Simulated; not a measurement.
## SiC (P6_3mc): Ge_Si, q = 0

How does the lattice of SiC (P6_3mc) respond to Ge_Si at charge 0, and which states lie at the filling edge? The model is a cell of 108 host atoms with 1 Si taken out and 1 Ge put in.

Calculated with an electronic-structure code; plane-wave PAW DFT, r2SCAN and HSE06; relaxation and single points of a defect supercell.

## 1. Starting point

The cell holds 108 atoms: 53 Si, 54 C and 1 Ge. Its edges and angles: a = 9.236 Å, b = 9.236 Å, c = 15.108 Å, α = 90.0°, β = 90.0°, γ = 120.0°. It derives from SiC (space group P6_3mc). Nearest the centre at fractional (0.667, 0.667, 0.500): Ge101 at 0.00 Å, C71 at 1.89 Å, C107 at 1.89 Å, C59 at 1.89 Å, C104 at 1.89 Å, Si77 at 3.08 Å, Si53 at 3.08 Å, Si5 at 3.08 Å.

The host's dielectric constants go in as inputs: (7.09, 7.09, 7.35) for the electrons alone, (10.43, 10.43, 10.95) with the ions, computed on the host (DFPT, PBEsol, on the r2SCAN cell), and a cell off the functional's own equilibrium shifts the ionic part.

The cell's shortest repeat is 9.2 Å.

## 2. Relaxing the atoms, r2SCAN

Each atom starts 0.05 Å or so off its site in a random direction: a symmetric start keeps its symmetry, and would miss off-centre moves and Jahn–Teller distortions. Forces are taken at one point at (¼, ¼, ¼).

q0.relax/input.yaml

```yaml
crystal:
  lattice:
    - [3.07866498, 0.0, 0.0]
    - [-1.53933249, 2.66620208, 0.0]
    - [0.0, 0.0, 15.1078644]
  atoms:
    - { symbol: Si, position: [0.333333, 0.666667, 0.832985] }
    - { symbol: Si, position: [0.666667, 0.333333, 0.332985] }
    - { symbol: Si, position: [0.666667, 0.333333, 0.666501] }
    - { symbol: Si, position: [0.333333, 0.666667, 0.166501] }
    - { symbol: Si, position: [0.0, 0.0, 0.499722] }
    - { symbol: Si, position: [0.0, 0.0, 0.999722] }
    - { symbol: C, position: [0.0, 0.0, 0.874367] }
    - { symbol: C, position: [0.0, 0.0, 0.374367] }
    - { symbol: C, position: [0.333333, 0.666667, 0.707997] }
    - { symbol: C, position: [0.666667, 0.333333, 0.207997] }
    - { symbol: C, position: [0.666667, 0.333333, 0.541528] }
    - { symbol: C, position: [0.333333, 0.666667, 0.041528] }
  supercell: [3, 3, 1]
  defects: [{ substitution: { at: 100, symbol: Ge } }]
basis:
  ecutwfc: 500
  xc_grid: 2
hamiltonian:
  xc: r2scan
  pseudopotentials: { kind: paw, paw: { folder: soft_1 } }
kpoints:
  mp_grid: { grid: [1, 1, 1], shift: [0.25, 0.25, 0.25] }
scf:
  occupations: { method: fixed }
  max_iter: 100
output:
  forces: true
  charged_corrections:
    epsilon: [7.09, 7.09, 7.35]
    static_epsilon: [10.43, 10.43, 10.95]
    defect_position: [0.666667, 0.666667, 0.499722]
relax:
  f_tol: 0.02
  max_steps: 60
  random_displacement: { amplitude: 0.05, seed: 9775 }
checkpoint:
  write: "../q0.relax.run"
  compress: false
  write_wavefunctions: true
  write_every: 100000
```

Launch:

```console
$ dft run input.yaml --threads 8 --pin off --max-ram 18841MiB --backend cpu --events-out ev --progress --plain --runs-dir out
```

Numbers of over 12 decimals in the logs are rounded to 6 here.

The program printed:

```text
[... repeated set-up lines and file paths are left out, and long positions are rounded to six places ...]
Engine: dft, aarch64-unknown-linux-gnu
Pseudopotentials: kind: paw
Pseudopotential: Si, paw, valence charge 4, recommended cutoff 500 eV (meta_gga), soft_1/Si.paw
Pseudopotential: C, paw, valence charge 4, recommended cutoff 500 eV (meta_gga), soft_1/C.paw
Pseudopotential: Ge, paw, valence charge 14, recommended cutoff 500 eV (meta_gga), soft_1/Ge.paw
Functional definition: r2SCAN
  parameter k0 = 0.174
  parameter k1 = 0.065
  parameter a1 = 4.9479
  exchange = r2scan_x(k0 = k0, k1 = k1, a1 = a1)
  correlation = r2scan_c
Crystal: 108 atoms, lattice volume = 1116.095 Å³
Basis set: ecut = 500 eV, 28399 PW (Γ), exchange–correlation on 144×144×240 points (8 copies of the dense FFT grid, shifted against one another)
Bands: 329, of which v1, the nominal top of the filled ones, is band 221 counted from 1 (220 counted from 0)
Symmetry: 1 space group operations
k-points: 1
Non-local potential: Si, projectors of the file, l = 0: 2, l = 1: 2, l = 2: 1
Non-local potential: C, projectors of the file, l = 0: 2, l = 1: 2, l = 2: 1
Non-local potential: Ge, projectors of the file, l = 0: 2, l = 1: 2, l = 2: 3, l = 3: 1
PAW form: soft (Blöchl's): semilocal exchange-correlation on the pseudo side does not see the compensation charge
PAW frozen core: Si, regenerated for the run's functional (the file was generated under x = pbe(κ = 0.804, μ = 0.219515), c = pbe(β = 0.066725))
PAW frozen core: C, regenerated for the run's functional (the file was generated under x = pbe(κ = 0.804, μ = 0.219515), c = pbe(β = 0.066725))
PAW frozen core: Ge, regenerated for the run's functional (the file was generated under x = pbe(κ = 0.804, μ = 0.219515), c = pbe(β = 0.066725))
PAW one-centre angular grid: Si, 302 points (default); XC on 160 Gauss nodes
PAW one-centre angular grid: C, 302 points (default); XC on 219 of its mesh's 2255 points in the sphere
PAW one-centre angular grid: Ge, 590 points (default); XC on 160 Gauss nodes
Initial density: superposition of atomic densities (chi_scale 0.1, normalization cell, long waves kept (reshape's long-wave potential 0.04 eV rms))
Initial wavefunctions: pseudopotential atomic-orbital guess
Functional: x = r2scan, c = r2scan; τ floored in thin density (d = 2e-4 eV/Å³)
SCF iter   1: F=—  HF=-51853.404744 eV  |F-HF|=—  |Δ(HF+E_count)|=         —  Δρ=1.33e-1  dr2=2.41e2  dr2_τ=2.77e1  ethr=3.10e-3  ⟨swp⟩=5.0  Hψ=1124  notcnv=0  defer=104
preconditioner: auto → Resta (q_TF=auto, 2.338 Å⁻¹)  ε∞=3.8  [insulator: Δε(μ)=4.400 eV  Ē_g=14.075 eV  n_scr=244 (ndim 8)  ℏωp=23.4 eV  f_vac=0.000  ε∞_Penn≈3.8]
SCF iter   2: F=—  HF=-51792.961472 eV  |F-HF|=—  |Δ(HF+E_count)|=    6.04e1  Δρ=4.88e-2  dr2=2.48e1  dr2_τ=2.76e0  ethr=3.10e-3  ⟨swp⟩=3.0  Hψ=682  notcnv=0  defer=104
SCF iter   3: F=—  HF=-51794.593615 eV  |F-HF|=—  |Δ(HF+E_count)|=    1.63e0  Δρ=1.87e-2  dr2=2.57e0  dr2_τ=8.49e-2  ethr=3.10e-3  ⟨swp⟩=2.0  Hψ=430  notcnv=0  defer=104
SCF iter   4: F=—  HF=-51795.075732 eV  |F-HF|=—  |Δ(HF+E_count)|=   4.82e-1  Δρ=1.69e-3  dr2=2.16e-2  dr2_τ=2.48e-3  ethr=5.81e-4  ⟨swp⟩=3.0  Hψ=444  notcnv=0  defer=106
SCF iter   5: F=—  HF=-51795.079144 eV  |F-HF|=—  |Δ(HF+E_count)|=   3.41e-3  Δρ=4.58e-4  dr2=2.03e-3  dr2_τ=1.43e-4  ethr=4.88e-6  ⟨swp⟩=2.0  Hψ=449  notcnv=0  defer=106
SCF iter   6: F=—  HF=-51795.078348 eV  |F-HF|=—  |Δ(HF+E_count)|=   7.97e-4  Δρ=1.44e-4  dr2=2.27e-4  dr2_τ=9.35e-6  ethr=4.59e-7  ⟨swp⟩=2.0  Hψ=552  notcnv=0  defer=106
SCF iter   7: F=—  HF=-51795.078283 eV  |F-HF|=—  |Δ(HF+E_count)|=   6.47e-5  Δρ=4.47e-5  dr2=1.99e-5  dr2_τ=1.64e-6  ethr=5.13e-8  ⟨swp⟩=2.0  Hψ=446  notcnv=0  defer=106
SCF iter   8: F=-51795.078288 eV  HF=-51795.078288 eV  |F-HF|=3.67e-7  |Δ(HF+E_count)|=   4.93e-6  Δρ=1.28e-5  dr2=1.58e-6  dr2_τ=1.98e-7  ethr=2.26e-9  ⟨swp⟩=4.0  Hψ=937  notcnv=0
SCF 1 converged in 8 iterations: F = -51795.078288 eV  dr2 = 1.58e-6
  greatest PAW one-centre occupation: 0.998 electrons in one spin orbital (limit 2), on the Ge atom at site 100 (counted from 0), in its partial waves of l = 2
relax step   1: F+E_penalty+E_count = -51795.07828848 eV  Δ(F+E_penalty+E_count) = +0.000e0 eV  max|allowed force component| = 3.209e0 eV/Å  Δτ_max = 0.0000 Å  (8 SCF iters, dr2 threshold 1.00e-5 eV, accepted)
[... the SCF cycles and remarks between the steps are left out from here to the last step ...]
relax step   2: F+E_penalty+E_count = -51797.82811590 eV  Δ(F+E_penalty+E_count) = -2.750e0 eV  max|allowed force component| = 1.394e0 eV/Å  Δτ_max = 0.0838 Å  (6 SCF iters, dr2 threshold 1.00e-4 eV, accepted)
relax step   3: F+E_penalty+E_count = -51798.73852332 eV  Δ(F+E_penalty+E_count) = -9.104e-1 eV  max|allowed force component| = 6.774e-2 eV/Å  Δτ_max = 0.0451 Å  (5 SCF iters, dr2 threshold 1.00e-4 eV, accepted)
relax step   4: F+E_penalty+E_count = -51798.73619357 eV  Δ(F+E_penalty+E_count) = +2.330e-3 eV  max|allowed force component| = 1.845e-1 eV/Å  Δτ_max = 0.0198 Å  (6 SCF iters, rejected (line search))
relax step   5: F+E_penalty+E_count = -51798.74125576 eV  Δ(F+E_penalty+E_count) = -2.732e-3 eV  max|allowed force component| = 2.020e-2 eV/Å  Δτ_max = 0.0040 Å  (6 SCF iters, accepted)
SCF iter   1: F=—  HF=-51798.741761 eV  |F-HF|=—  |Δ(HF+E_count)|=         —  Δρ=5.48e-5  dr2=3.02e-5  dr2_τ=2.47e-5  ethr=8.43e-8  ⟨swp⟩=4.0  Hψ=620  notcnv=0  defer=106
SCF iter   2: F=—  HF=-51798.741307 eV  |F-HF|=—  |Δ(HF+E_count)|=   4.54e-4  Δρ=2.93e-5  dr2=8.10e-6  dr2_τ=6.73e-8  ethr=6.84e-9  ⟨swp⟩=2.0  Hψ=447  notcnv=0  defer=105
SCF iter   3: F=—  HF=-51798.741306 eV  |F-HF|=—  |Δ(HF+E_count)|=   1.29e-6  Δρ=4.66e-6  dr2=2.01e-7  dr2_τ=1.77e-8  ethr=1.83e-9  ⟨swp⟩=2.0  Hψ=446  notcnv=0  defer=105
SCF iter   4: F=-51798.741306 eV  HF=-51798.741306 eV  |F-HF|=1.24e-9  |Δ(HF+E_count)|=   4.76e-8  Δρ=1.34e-6  dr2=1.60e-8  dr2_τ=1.12e-9  ethr=2.26e-11  ⟨swp⟩=4.0  Hψ=937  notcnv=0
SCF 6 converged in 4 iterations: F = -51798.741306 eV  dr2 = 1.60e-8
relax step   6: F+E_penalty+E_count = -51798.74130612 eV  Δ(F+E_penalty+E_count) = -5.036e-5 eV  max|allowed force component| = 3.985e-3 eV/Å  Δτ_max = 0.0008 Å  (4 SCF iters, accepted)
NSCF: frozen V_eff on 1 k-points
the band table was solved once a step of the walk had ended and its energy, with any forces and stress, was formed, with the checks that follow a solve (1780 applications of the Hamiltonian). They found nothing against the state; [...]
iter 1 solved again at ethr=3.63e-12 eV; its pass at ethr=3.10e-3 eV (dr2=1.61e-8 eV) is discarded
SCF iter   1: F=—  HF=-51798.741306 eV  |F-HF|=—  |Δ(HF+E_count)|=         —  Δρ=1.34e-6  dr2=1.60e-8  dr2_τ=1.12e-9  ethr=3.63e-12  ⟨swp⟩=1.0  Hψ=915  notcnv=0
SCF iter   2: F=-51798.741306 eV  HF=-51798.741306 eV  |F-HF|=2.23e-9  |Δ(HF+E_count)|=   2.36e-9  Δρ=7.83e-7  dr2=5.40e-9  dr2_τ=1.29e-10  ethr=3.63e-12  ⟨swp⟩=3.0  Hψ=775  notcnv=0
SCF 7 converged in 2 iterations: F = -51798.741306 eV  dr2 = 5.40e-9
NSCF: frozen V_eff on 1 k-points
the band table was solved once a step of the walk had ended and its energy, with any forces and stress, was formed, with the checks that follow a solve (1056 applications of the Hamiltonian). They found nothing against the state; [...]
SCF converged after 2 iterations
Free energy (F): -51798.741306 eV
Harris-Foulkes:  -51798.741306 eV  (|F-HF|=2.23e-9)
Internal energy: -51798.741306 eV  (E = F + TS)
E sigma→0 (E₀):  -51798.741306 eV
Fermi energy:    9.186166 eV
--- Per-component energies (eV) ---
  E_band       = 1242.534301
  E_kinetic    = 7263.375920
  E_local      = -7980.496106  (includes V_loc(G=0)·N_el)
  E_nonlocal   = 2580.770152
  E_hartree    = 3137.406915
  E_xc         = -5492.221319
  E_vxc        = -6380.843329  (∫ρ·V_xc dr)
  E_paw        = -34986.159656  (= ΣΔE_a)
  E_vpaw       = -812.392686  (= ΣTr[D̂ρ^β])
  E_aug_tail   = 0.000777  (compensation charges beyond the density's cutoff)
  E_vtau       = 297.305665  (kinetic-family band-sum trace: ∫τ·v_τ [+ j·A + Jᵃ·Aᵃ] dr)
  E_ewald      = -16314.943485
  E_core_change = -6.474505  (= ΣΔE_core)
  E_smearing   = -0.000000  (= −TS)
  E_closure    = -0.000000  (closes the sum)
  Σ components = -51798.741306   (vs F -51798.741306, Δ=0.00e0)
--- Forces (eV/Å), atoms counted from 1 ---
  atom   1  Si     0.00064616    -0.00041648    -0.00014788
  atom   2  Si     0.00003045    -0.00092025    -0.00037622
  [... 2 atoms left out ...]
  atom   5  Si    -0.00007307     0.00248424    -0.00109804
  [... 23 atoms left out ...]
  atom  29  Si     0.00271743    -0.00018451    -0.00149369
  [... 23 atoms left out ...]
  atom  53  Si    -0.00109343     0.00107012    -0.00112072
  [... 5 atoms left out ...]
  atom  59  C      0.00114136     0.00024630    -0.00068353
  [... 5 atoms left out ...]
  atom  65  Si     0.00143047    -0.00001749    -0.00087662
  [... 5 atoms left out ...]
  atom  71  C     -0.00222565     0.00147047     0.00133065
  [... 5 atoms left out ...]
  atom  77  Si    -0.00035581    -0.00136167    -0.00139480
  [... 23 atoms left out ...]
  atom 101  Ge     0.00062900     0.00047385     0.00064128
  [... 2 atoms left out ...]
  atom 104  C      0.00216291    -0.00012527    -0.00261938
  [... 2 atoms left out ...]
  atom 107  C     -0.00394860    -0.00346211    -0.00310249
  [... 1 atom left out ...]
  max |Σ_I F_I| component: 7.42e-2 eV/Å
--- Band table (eV) ---
  k-point 0: bands = ["-14.9359", "-14.9326", "-14.9265", "-14.8583", [... 321 left out ...] "18.1412", "18.1735", "18.2007", "18.2217"]
--- Relaxed structure (6 steps of the walk, 5 accepted, 0 SCFs on fresh bases) ---
  F+E_penalty+E_count = -51798.74130612 eV   max|allowed force component| = 3.985e-3 eV/Å
  atoms:
    - { symbol: Si, position: [0.111620, 0.221404, 0.832790] }
    - { symbol: Si, position: [0.221886, 0.111127, 0.332701] }
    [... 2 atoms left out ...]
    - { symbol: Si, position: [0.000979, 0.001030, 0.499596] }
    [... 23 atoms left out ...]
    - { symbol: Si, position: [0.001151, 0.667240, 0.499624] }
    [... 23 atoms left out ...]
    - { symbol: Si, position: [0.332068, 0.332113, 0.499592] }
    [... 5 atoms left out ...]
    - { symbol: C, position: [0.551200, 0.436457, 0.542906] }
    [... 5 atoms left out ...]
    - { symbol: Si, position: [0.332220, 0.667060, 0.499653] }
    [... 5 atoms left out ...]
    - { symbol: C, position: [0.551861, 0.781257, 0.542956] }
    [... 5 atoms left out ...]
    - { symbol: Si, position: [0.666038, 0.000875, 0.499656] }
    [... 23 atoms left out ...]
    - { symbol: Ge, position: [0.666605, 0.666533, 0.499571] }
    [... 2 atoms left out ...]
    - { symbol: C, position: [0.666101, 0.666885, 0.369882] }
    [... 2 atoms left out ...]
    - { symbol: C, position: [0.896706, 0.781951, 0.542930] }
    [... 1 atom left out ...]
```

Run time: 89 s. Hardware: 8 threads of Arm Neoverse V2, shared host; peak memory 3.2 GiB; 11 min of CPU time.

The steps of the relaxation:

| step | energy less that of the first step (eV) | largest force component (eV/Å) |
| --- | --- | --- |
| 1 | 0.0000 | 3.2091 |
| 2 | -2.7498 | 1.3940 |
| 3 | -3.6602 | 0.0677 |
| 4 | -3.6579 | 0.1845 |
| 5 | -3.6630 | 0.0202 |
| 6 | -3.6630 | 0.0040 |

Relaxation step 4 was tried and not accepted.

The atoms that moved most (Å, from the sites as typed, ahead of the random displacement, the mean shift of all atoms taken out):

| atom | dx | dy | dz | length |
| --- | --- | --- | --- | --- |
| C107 | 0.050 | 0.036 | 0.023 | 0.066 |
| C104 | -0.009 | 0.005 | -0.066 | 0.066 |
| C71 | -0.053 | 0.031 | 0.024 | 0.066 |
| C59 | -0.006 | -0.061 | 0.023 | 0.065 |
| Si62 | -0.012 | 0.007 | -0.016 | 0.021 |
| Si50 | -0.006 | -0.003 | -0.016 | 0.018 |
| Si98 | 0.000 | 0.007 | -0.016 | 0.017 |
| Si77 | -0.012 | 0.010 | 0.001 | 0.016 |

The largest force component ends at 0.0040 eV/Å, within the tolerance of 0.02 eV/Å. The energy fell by 3.66 eV, counted from the randomly displaced start.

Neighbours of Ge101 at the end:

| atom | distance (Å) |
| --- | --- |
| C71 | 1.949 |
| C59 | 1.953 |
| C107 | 1.954 |
| C104 | 1.959 |
| Si29 | 3.087 |
| Si89 | 3.087 |
| Si5 | 3.089 |
| Si53 | 3.089 |
| Si77 | 3.091 |
| Si65 | 3.091 |
| Si63 | 3.095 |
| Si98 | 3.099 |
| Si99 | 3.099 |
| Si50 | 3.099 |
| Si51 | 3.100 |
| Si62 | 3.102 |

[end of part 1 of 2]

[Logs are printed without paths, hosts, clocks, repeated set-up lines and the standing remarks that a program may print on its own settings, such as how far it seeks lower states.]

[Hosts, paths, dates, database ids (printed as entryN), source tags and the programs' standing remarks are cut or masked in the printed files.]

[A defect's name tells the site on which it was built; relaxed atoms can leave that site.]

[For some hosts the program warned that the k-mesh of the response run may be too coarse for force constants and the static dielectric constant; such warnings are not shown here.]
